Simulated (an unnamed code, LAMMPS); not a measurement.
# Aqueous Ca2+ and TFSI-, 2.5 mol of salt per kg of water at 280 K (97 atoms): cheaper and dearer calculations compared

Aim: see how far forces, energy, pressure and gap of aqueous Ca2+ and TFSI-, 2.5 mol of salt per kg of water at 280 K (97 atoms) move when the settings change, and what each change costs. A setting counts as converged where the r.m.s. difference of forces stays under 1 % of the r.m.s. force.

Method: Kohn-Sham DFT, PBE+D3(BJ), PAW (set soft_2), plane waves, in the unnamed code.

This is a report of a sequence of runs, with most program output left out.

### 1. The structure

The cell holds 97 atoms: 2 N, 4 S, 30 O, 4 C, 12 F, 44 H and 1 Ca. Its edges and angles: a = 10.338 Å, b = 10.338 Å, c = 10.338 Å, α = 90.0°, β = 90.0°, γ = 90.0°. 22 H2O, 1 Ca2+, 2 TFSI- placed at random, at 1.5 g/cm³; overlaps pushed apart, then 10 ps at 420 K with divalent ions of Li, Roberts, Chakravorty and Merz (J. Chem. Theory Comput. 9, 2733 (2013)); MMFF94 bonds, angles, torsions, charges and radii (Halgren, J. Comput. Chem. 17, 490 (1996)) in harmonic and 12-6 forms; SPC/E water (Berendsen, Grigera and Straatsma, J. Phys. Chem. 91, 6269 (1987)). Snapshot after 20 ps at 280 K and fixed volume.

What the set-up can't give: The network of contacts between molecules at the start is that of the classical potential that made the cell, and needn't be the one that DFT or experiment would give. The density was typed from a rule of thumb and may lie off the real one at this temperature. The Brillouin zone is sampled at Γ only, in a cell whose shortest periodic width is 10 Å.

### 2. Making the structure

A classical potential supplies the starting structure, since it reaches far longer times than DFT.

This step: classical MD, divalent ions of Li, Roberts, Chakravorty and Merz (J. Chem. Theory Comput. 9, 2733 (2013)); MMFF94 bonds, angles, torsions, charges and radii (Halgren, J. Comput. Chem. 17, 490 (1996)) in harmonic and 12-6 forms; SPC/E water (Berendsen, Grigera and Straatsma, J. Phys. Chem. 91, 6269 (1987)) (LAMMPS 22 Jul 2025 - Update 4).

File in.lmp:

```
# aqueous Ca2+ and TFSI-, 2.5 mol of salt per kg of water
units real
atom_style full
boundary p p p
bond_style harmonic
angle_style harmonic
dihedral_style opls
improper_style harmonic
special_bonds lj 0 0 0.5 coul 0 0 0.75
read_data data.lmp
neigh_modify delay 0 every 1 check yes one 4000
comm_modify cutoff 12.0
timestep 0.5
thermo_style custom step time temp pe press density
thermo_modify norm yes
# push overlapping molecules apart
pair_style soft 2.6
pair_coeff * * 0.0
variable a equal ramp(1,60)
fix ad all adapt 1 pair soft a * * v_a
velocity all create 420 332083 mom yes dist gaussian
fix lim all nve/limit 0.03
fix lan all langevin 420 420 50 332084 zero yes
thermo 1000
run 3000 post no
unfix ad
pair_style lj/cut/coul/long 9.0
pair_modify mix arithmetic tail yes
pair_coeff 1 1 0.0721 3.5530   # N
pair_coeff 2 2 0.2681 3.4180   # S
pair_coeff 3 3 0.0763 3.0960   # O
pair_coeff 4 4 0.0678 3.3680   # C
pair_coeff 5 5 0.0801 2.5590   # F
pair_coeff 6 6 0.1553 3.1660   # O
# [... 21 lines left out ...]
compute msd all msd com yes
thermo 5000
fix md all nvt temp 280 280 100
run 20000 post no
print "== T280: mean square displacement over the hold $(c_msd[4]:%.2f) A^2"
unfix md
uncompute msd
write_dump all custom T280.dump id type xs ys zs modify sort id
```

Command:

```console
$ lmp -in in.lmp -log none -nocite
```

The input also reads data.lmp (atoms, bonds and types; not printed here).

### 3. Plane-wave single point

This run is the reference for what follows, at a cutoff of 420 eV.

File input.yaml:

```yaml
crystal:
  lattice:
    - [10.33786, 0.0, 0.0]
    - [0.0, 10.33786, 0.0]
    - [0.0, 0.0, 10.33786]
  atoms:
    - { symbol: "N", position: [0.63511, 0.12514, 0.20187] }
    - { symbol: S, position: [0.68505, 0.1598, 0.34029] }
    - { symbol: O, position: [0.60344, 0.10533, 0.44232] }
    - { symbol: O, position: [0.70436, 0.30013, 0.36962] }
    - { symbol: C, position: [0.84028, 0.07257, 0.34585] }
    - { symbol: F, position: [0.8582, 0.99566, 0.24542] }
    - { symbol: F, position: [0.85958, 0.9965, 0.45967] }
    - { symbol: F, position: [0.94534, 0.15388, 0.34497] }
    - { symbol: S, position: [0.71514, 0.20343, 0.09386] }
    - { symbol: O, position: [0.67417, 0.17197, 0.95706] }
    - { symbol: O, position: [0.85676, 0.20831, 0.12175] }
    - { symbol: C, position: [0.64692, 0.3678, 0.12479] }
    - { symbol: F, position: [0.53477, 0.37342, 0.19507] }
    - { symbol: F, position: [0.62155, 0.43367, 0.00824] }
    - { symbol: F, position: [0.73353, 0.44567, 0.18619] }
    - { symbol: "N", position: [0.96096, 0.61718, 0.69671] }
    - { symbol: S, position: [0.9767, 0.53991, 0.82924] }
    - { symbol: O, position: [0.88912, 0.58396, 0.93063] }
    - { symbol: O, position: [0.10753, 0.51894, 0.87753] }
    - { symbol: C, position: [0.91632, 0.37927, 0.77218] }
    - { symbol: F, position: [0.01325, 0.29083, 0.77163] }
    - { symbol: F, position: [0.86974, 0.38722, 0.65118] }
    - { symbol: F, position: [0.82378, 0.33125, 0.84801] }
    - { symbol: S, position: [0.07315, 0.58104, 0.60065] }
    - { symbol: O, position: [0.03768, 0.60011, 0.46612] }
    - { symbol: O, position: [0.13937, 0.45609, 0.61804] }
    - { symbol: C, position: [0.19571, 0.70694, 0.65124] }
    - { symbol: F, position: [0.23578, 0.69776, 0.77585] }
    - { symbol: F, position: [0.16126, 0.83301, 0.62996] }
    - { symbol: F, position: [0.30642, 0.69232, 0.5794] }
    - { symbol: O, position: [0.49443, 0.85284, 0.58629] }
    - { symbol: H, position: [0.55557, 0.78886, 0.62535] }
    - { symbol: H, position: [0.42435, 0.80577, 0.53906] }
    - { symbol: O, position: [0.09209, 0.34516, 0.12697] }
    - { symbol: H, position: [0.07582, 0.41475, 0.06178] }
    - { symbol: H, position: [0.01306, 0.29008, 0.13574] }
    - { symbol: O, position: [0.6816, 0.01926, 0.7097] }
    - { symbol: H, position: [0.69927, 0.05016, 0.79964] }
    - { symbol: H, position: [0.72768, 0.93554, 0.69473] }
    - { symbol: O, position: [0.26224, 0.23535, 0.68894] }
    - { symbol: H, position: [0.30704, 0.28026, 0.76197] }
    - { symbol: H, position: [0.21073, 0.29968, 0.63828] }
    - { symbol: O, position: [0.24372, 0.09418, 0.21181] }
    - { symbol: H, position: [0.25369, 0.03293, 0.13761] }
    - { symbol: H, position: [0.23336, 0.18425, 0.1781] }
    - { symbol: O, position: [0.24135, 0.4286, 0.34795] }
    - { symbol: H, position: [0.19763, 0.40415, 0.2652] }
    - { symbol: H, position: [0.18092, 0.48141, 0.40196] }
    - { symbol: O, position: [0.86827, 0.98855, 0.90128] }
    - { symbol: H, position: [0.84938, 0.90968, 0.954] }
    - { symbol: H, position: [0.84374, 0.06752, 0.95147] }
    - { symbol: O, position: [0.66184, 0.69539, 0.25937] }
    - { symbol: H, position: [0.56545, 0.68973, 0.26518] }
    - { symbol: H, position: [0.70147, 0.64794, 0.33376] }
    - { symbol: O, position: [0.758, 0.78485, 0.0327] }
    - { symbol: H, position: [0.73359, 0.76035, 0.12304] }
    - { symbol: H, position: [0.81306, 0.71527, 0.99418] }
    - { symbol: O, position: [0.12959, 0.06128, 0.86076] }
    - { symbol: H, position: [0.03674, 0.03626, 0.87121] }
    - { symbol: H, position: [0.13729, 0.12846, 0.79159] }
    - { symbol: O, position: [0.52454, 0.84363, 0.94277] }
    - { symbol: H, position: [0.61956, 0.83573, 0.95907] }
    - { symbol: H, position: [0.47895, 0.76685, 0.97997] }
    - { symbol: O, position: [0.18697, 0.79275, 0.32272] }
    - { symbol: H, position: [0.11968, 0.72673, 0.34444] }
    - { symbol: H, position: [0.15196, 0.85387, 0.25643] }
    - { symbol: O, position: [0.29169, 0.05073, 0.472] }
    - { symbol: H, position: [0.2822, 0.07495, 0.37883] }
    - { symbol: H, position: [0.2093, 0.01107, 0.50356] }
    - { symbol: O, position: [0.45315, 0.3047, 0.49676] }
    - { symbol: H, position: [0.37611, 0.32482, 0.44184] }
    - { symbol: H, position: [0.533, 0.3386, 0.45395] }
    - { symbol: O, position: [0.35788, 0.65569, 0.02883] }
    - { symbol: H, position: [0.38382, 0.66626, 0.12142] }
    - { symbol: H, position: [0.26408, 0.63254, 0.02407] }
    - { symbol: O, position: [0.40029, 0.6542, 0.28217] }
    - { symbol: H, position: [0.32932, 0.71245, 0.31261] }
    - { symbol: H, position: [0.37587, 0.56212, 0.29899] }
    [... 13 atom lines left out ...]
    - { symbol: H, position: [0.63297, 0.58712, 0.71525] }
    - { symbol: H, position: [0.71243, 0.60545, 0.57997] }
    - { symbol: O, position: [0.7833, 0.53614, 0.44369] }
    - { symbol: H, position: [0.75989, 0.44877, 0.40939] }
    - { symbol: H, position: [0.8788, 0.54045, 0.45846] }
    - { symbol: Ca, position: [0.47376, 0.10997, 0.62297] }
kpoints:
  mp_grid: { grid: [1, 1, 1] }
hamiltonian:
  xc: pbe
  dispersion: d3bj
scf:
  occupations: { method: fixed }
output:
  forces: true
  stress: true
  populations: true
  dos:
    method: { smearing: { sigma: 0.1 } }
    de: 0.1
    projected: { site_lists: { C: [C], Ca: [Ca], F: [F], H: [H], "N": ["N"] } }
  eigenvalues: true
  write_density: true
  write_potential: true
  volumetric_format: npy
  elf: true
```

Command:

```console
$ dft run input.yaml --threads 4 --pin off --max-ram 15872MiB --backend cpu --events-out ev --progress --plain --runs-dir out
```

Elapsed: 15 s, on 4 threads of Arm Neoverse V1, shared host; peak memory 1.3 GiB; 54 s of CPU time.

The program notes that the exchange-correlation potential is rough where the density is thin.

The run gave:

```yaml
free_energy: -34617.2610 eV
free_energy_per_atom: -356.8790 eV/atom
scf_cycles: 10
pressure: -1.52 GPa
r_m_s_force_component: 0.8419 eV/Å
longest_force: 4.389 eV/Å
fermi_energy: -0.4363 eV
spacing_of_highest_filled_and_lowest_empty_level: 4.007 eV
spilling_of_the_projection: 0.01315
```

The r.m.s. force component of 0.84 eV/Å and the pressure of -1.5 GPa set the scale for the differences below.

### 4. JTH PAW set (1500 eV)

Another set of potentials is tried, to see how much of the result hangs on them. Both sets freeze the same number of core electrons. Besides, the cutoff goes from 420 to 1500 eV.

This step: Kohn-Sham DFT, PBE+D3(BJ), PAW (jth set), plane waves (unnamed code).

input.yaml, the sections that differ from step 3:

```yaml
hamiltonian:
  xc: pbe
  dispersion: d3bj
  pseudopotentials: { kind: paw, source: jth }
output:
  forces: true
  stress: true
  populations: true
  dos:
    method: { smearing: { sigma: 0.15 } }
    de: 0.1
    projected: { site_lists: { C: [C], Ca: [Ca], F: [F], H: [H], "N": ["N"] } }
  eigenvalues: true
# crystal, kpoints, scf: as in step 3
```

It took 2.2 min on 4 threads; peak memory 11 GiB.

Notices of the run: radial quadrature taken.

Keys that differ from the reference: hamiltonian.pseudopotentials.kind = "paw" and hamiltonian.pseudopotentials.source = "jth".

Forces differ from the reference by 40 meV/Å r.m.s., 4.7 % of their size; the pressure by +0.083 GPa and the gap by -0.040 eV. It took 2.2 min and 16 cycles; the reference's time can't be set against it, since the two runs asked for unlike analyses.

### 5. Support functions low

The cell is solved in localised support functions.

This step: Kohn-Sham DFT, PBE+D3(BJ), PAW (set soft_2), localised support functions (low) (unnamed code).

input.yaml, the sections that differ from step 4:

```yaml
hamiltonian:
  xc: pbe
  dispersion: d3bj
scf:
  occupations: { method: fixed }
  eigensolver: { kind: { support_functions: { accuracy: low } } }
  max_iter: 150
output:
  forces: true
  stress: true
  populations: true
  dos:
    method: { smearing: { sigma: 0.1 } }
    de: 0.1
    projected: { site_lists: { C: [C], Ca: [Ca], F: [F], H: [H], "N": ["N"] } }
  eigenvalues: true
# crystal, kpoints: as in step 4
```

Wall time 1.8 min (4 threads); peak memory 2.4 GiB; 7.1 min of CPU time.

The program notes that the band table was not solved further than the SCF left it and it switched symmetry off.

Keys that differ from the reference: support_functions.accuracy = "low" and scf.max_iter = 150.

Forces differ from the reference by 10 meV/Å r.m.s., 1.2 % of their size, over a tolerance of 1 %; the energy by -6.2 meV/atom and the pressure by -0.057 GPa. It took 1.8 min and 14 cycles; the reference's time can't be set against it, since the two runs asked for unlike analyses.

### 6. Cutoff 350 eV

The basis is cut, and this run measures the price in accuracy. It goes from 420 to 350 eV.

This step: Kohn-Sham DFT, PBE+D3(BJ), PAW (set soft_2), plane waves (unnamed code).

input.yaml, the sections that differ from step 5:

```yaml
scf:
  occupations: { method: fixed }
output:
  forces: true
  stress: true
  populations: intrinsic
  dos:
    method: { smearing: { sigma: 0.15 } }
    de: 0.1
    projected: { site_lists: { C: [C], Ca: [Ca], F: [F], H: [H], "N": ["N"] } }
  eigenvalues: true
basis:
  ecutwfc: "350 eV"
# crystal, kpoints, hamiltonian: as in step 5
```

Wall time 10 s (4 threads); peak memory 1.1 GiB.

The program notes that the cutoff lies under the one recommended for these potentials.

Forces differ from the reference by 15 meV/Å r.m.s., 1.8 % of their size, over a tolerance of 1 %; the energy by +51 meV/atom, the pressure by +0.071 GPa and the gap by -0.0072 eV.

### 7. Functional PBE0+D3(BJ)

PBE0 mixes in a quarter of exact exchange at all ranges. Besides, the parameters of the dispersion term change with the functional.

This step: Kohn-Sham DFT, PBE0+D3(BJ), PAW (set soft_2), plane waves (unnamed code).

input.yaml, the sections that differ from step 6:

```yaml
hamiltonian:
  xc: pbe0
  dispersion: d3bj
output:
  forces: true
  stress: true
  populations: true
  dos:
    method: { smearing: { sigma: 0.1 } }
    de: 0.1
    projected: { site_lists: { C: [C], Ca: [Ca], F: [F], H: [H], "N": ["N"] } }
  eigenvalues: true
# crystal, kpoints, scf: as in step 6
# basis: removed
```

Elapsed: 3 min, on 4 threads; peak memory 2.6 GiB.

The program notes that the exchange threshold is loose for the stress and the SCF threshold is loose for the stress.

Forces differ from the reference by 442 meV/Å r.m.s., 53 % of their size; the pressure by -3.5 GPa and the gap by +2.8 eV. It took 3 min and 19 cycles; the reference's time can't be set against it, since the two runs asked for unlike analyses.

### 8. All settings compared

Differences are against the plane-wave reference (Kohn-Sham DFT, PBE+D3(BJ), PAW (set soft_2), plane waves), whose r.m.s. force component is 0.842 eV/Å. Energies are set beside the reference only for runs with its functional, potentials and electron count. The program adds a Pulay correction for the finite basis to its stress, so pressure follows the cutoff otherwise than in a code without one. Times are for 4 threads of Arm Neoverse V1, shared host. The reference's time includes ELF and grids, which some other runs skip.

```csv
run,"Δ force, r.m.s. (meV/Å)",share of r.m.s. force (%),Δ energy (meV/atom),Δ pressure (GPa),Δ gap (eV),cycles,time,host memory (GiB)
reference,-,-,-,-,-,10,15 s,1.3
JTH PAW set (1500 eV),39.6,4.71,-,0.0828,-0.0397,16,2.2 min,11
support functions low,10.5,1.24,-6.17,-0.0566,0.001,14,1.8 min,2.4
cutoff 350 eV,15.2,1.81,51.0,0.0713,-0.0072,10,10 s,1.1
functional PBE0+D3(BJ),442,52.5,-,-3.50,2.75,19,3 min,2.6
```

(Part 1 of 2 ends here.)

[Logs are printed without paths, hosts, clocks, repeated set-up lines and the standing remarks that a program may print on its own settings, such as how far it seeks lower states.]

[Hosts, paths, dates, database ids (printed as entryN), source tags and the programs' standing remarks are cut or masked in the printed files.]

[The MMFF94 radii named for the starting cell were scaled by 0.96; in molecules described by MMFF94, hydrogen bound to N, O or S took a small fixed 12-6 site in their place.]
